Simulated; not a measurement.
# Ti (P6_3/mmc): ballistic conductance, part 2 of 2

Aim: how many channels does Ti (P6_3/mmc) offer at the Fermi level, and how does that depend on direction?

unnamed code; plane-wave DFT, PBE, PAW files; ballistic transport by layer matching (Landauer), zero bias.

So far. Step 3 (Current along the normal of (001)): The program's largest error estimate for it is 5.7 %, from the k-mesh. Step 4 (Current along the normal of (100)): The ballistic conductance of the lead is 5.8e14 S/m², 12 % under the 6.6e14 S/m² of the last finished run.

### Step 8. Transmission mesh of span 130 Å: output.transmission.kmesh = [52, 52]

This rung of the mesh ladder takes 52×52 points.

input.yaml reads:

```yaml
crystal:
  lattice:
    - [2.95, 0.0, 0.0]
    - [-1.475, 2.5547749412, 0.0]
    - [0.0, 0.0, 4.686]
  atoms:
    - { symbol: Ti, position: [0.6666666667, 0.3333333333, 0.25] }
    - { symbol: Ti, position: [0.3333333333, 0.6666666667, 0.75] }
hamiltonian:
  xc: pbe
scf:
  occupations: { method: fermi_dirac, width: 0.1 }
kpoints:
  mp_grid: { grid: [15, 15, 9] }
output:
  transmission:
    leads: [[0, 0]]
    kmesh: [52, 52]
    e_range: [-0.27, 0.27]
    de: 0.036
```

Run with:

```console
$ dft run input.yaml --threads 4 --pin off --max-ram 14336MiB --backend cpu --events-out ev --progress --plain --runs-dir out
```

It took 2.1 min on 4 threads of Arm Neoverse N1, shared host; peak memory 0.36 GiB; 6.6 min of CPU time.

This step gave:

* free energy: -4999.3674 eV
* energy at zero smearing: -4999.3283 eV
* cell area: 7.537 Å²
* ballistic conductance of the lead: 6.65e14 S/m²
* estimated errors of the lead's conductance: 0, 2.4, 4.9 % (band edges, k-mesh, distance from neutral)
* lead conductance per cell: 0.6467 G₀

Per spin. Table of open channels, zone mean, lead by energy, zero at the Fermi level:

| energy (eV) | open channels, zone mean, lead |
| --- | --- |
| -0.270 | 0.497 |
| -0.234 | 0.521 |
| -0.198 | 0.588 |
| -0.162 | 0.572 |
| -0.126 | 0.572 |
| -0.090 | 0.597 |
| -0.054 | 0.628 |
| -0.018 | 0.626 |
| 0.018 | 0.655 |
| 0.054 | 0.682 |
| 0.090 | 0.749 |
| 0.126 | 0.791 |
| 0.162 | 0.877 |
| 0.198 | 0.962 |
| 0.234 | 0.984 |
| 0.270 | 1.07 |

Open channels over k1 and k2. At -0.0180 eV from the Fermi level (the log's summary may quote the solved energy on the other side of it).

Ten even steps from '_' (0.00) to '@' (2.00), each cell a mean:
```
____________::==**--____________________%%@@@@@@@@@@--______
________________________________________%%@@@@@@@@@@@@**____
________________________________________%%@@@@@@@@@@@@@@%%::
..______________________________________==@@@@@@@@@@@@@@@@@@
@@..____________________________________..%%@@@@@@@@@@@@@@@@
@@--______________________________________..@@@@@@@@@@@@@@@@
##..____________::%%%%****##%%++::____________==##@@@@@@@@@@
________________--##==++%%%%**++##==______________..........
________________--****@@@@@@@@@@%%**++______________________
________________--**##@@@@@@@@@@@@@@****::__________________
________________..%%++%%@@@@@@##@@@@@@++##::________________
__________________==##++@@@@@@@@@@@@@@%%**%%________________
____________________..**##@@@@@@@@@@@@@@++##________________
________________________++****%%@@@@@@**++##________________
--********::..____________--%%++****++++**@@______________..
@@@@@@@@@@@@@@++::__________..==**++++++**--______________##
@@@@@@@@@@@@@@@@%%..______________________________________**
%%@@@@@@@@@@@@@@@@%%______________________________________..
::@@@@@@@@@@@@@@@@@@--______________________________________
__..##@@@@@@@@@@@@@@--______________________________________
______++@@@@@@@@@@@@--______________________..______________
________--**@@@@@@@@::__________________..%%@@%%==__________
```
Columns: k1 (b1) from -0.5 to 0.481; rows upwards: k2 (b2) from -0.5 to 0.481.

K parallel (0, 0); listed up to 1.5 Å⁻¹. The Im kz of the slowest decaying states by energy, zero at the Fermi level:

| energy (eV) | decay 1 (Å⁻¹) | decay 2 (Å⁻¹) |
| --- | --- | --- |
| -0.270 | 0.213 | 0.655 |
| -0.234 | 0.199 | 0.644 |
| -0.198 | 0.184 | 0.632 |
| -0.162 | 0.166 | 0.620 |
| -0.126 | 0.146 | 0.608 |
| -0.090 | 0.121 | 0.595 |
| -0.054 | 0.0881 | 0.582 |
| -0.018 | 0.0263 | 0.569 |
| 0.018 | 0.555 | - |
| 0.054 | 0.541 | - |
| 0.090 | 0.526 | - |
| 0.126 | 0.510 | - |
| 0.162 | 0.494 | - |
| 0.198 | 0.476 | - |
| 0.234 | 0.458 | - |
| 0.270 | 0.439 | - |

### Step 9. Conductance against the mesh

This step: plane-wave DFT, PBE, PAW files; ballistic transport by layer matching (Landauer), zero bias; conductance against the mesh across the current.

Table of ballistic conductance of the lead by span of the mesh:

```csv
span of the mesh (Å),ballistic conductance of the lead (S/m²)
20.0,5.9e14
40.0,6.9e14
80.0,6.6e14
130.0,6.6e14
```

### Step 10. Summary of results

| Item | Value |
| --- | --- |
| Sharvin conductance along the normal of (001) | 6.6e14 S/m² |
| Sharvin conductance along the normal of (100) | 5.8e14 S/m² |
| DOS at the Fermi level per atom | 0.941 states/eV an atom |
| r.m.s. Fermi speed | 3.2e5 m/s |
| resistivity × relaxation time | 3.5e-21 Ω m s |

**Reading.** Ti (P6_3/mmc) conducts ballistically at 0.58 to 0.66×10¹⁵ S/m², below copper's free-electron value, G0 k_F²/4π = 1.14×10¹⁵ S/m² for k_F = 1.36 Å⁻¹. The mean over these directions is 0.62×10¹⁵ S/m²; for a spherical Fermi surface 3/(4 G/A) would give ρλ = 12×10⁻¹⁶ Ω m², and narrow wires want a small ρλ. The best direction conducts 14 % more than the worst, well beyond the error estimate of up to 5.7 % for each. This Fermi surface has several sheets, so the spherical formula is a guide alone. With the measured resistivity, 39 µΩ cm at 273 K (CRC Handbook of Chemistry and Physics, 84th ed., 2003, Electrical Resistivity of Pure Metals), ρτ gives a relaxation time of 8.9 fs and a mean free path near 2.8 nm. A ballistic conductance counts channels; it says nothing of how often electrons scatter.

[Logs are printed without paths, hosts, clocks, repeated set-up lines and the standing remarks that a program may print on its own settings, such as how far it seeks lower states.]

[Hosts, paths, dates, database ids (printed as entryN), source tags and the programs' standing remarks are cut or masked in the printed files.]
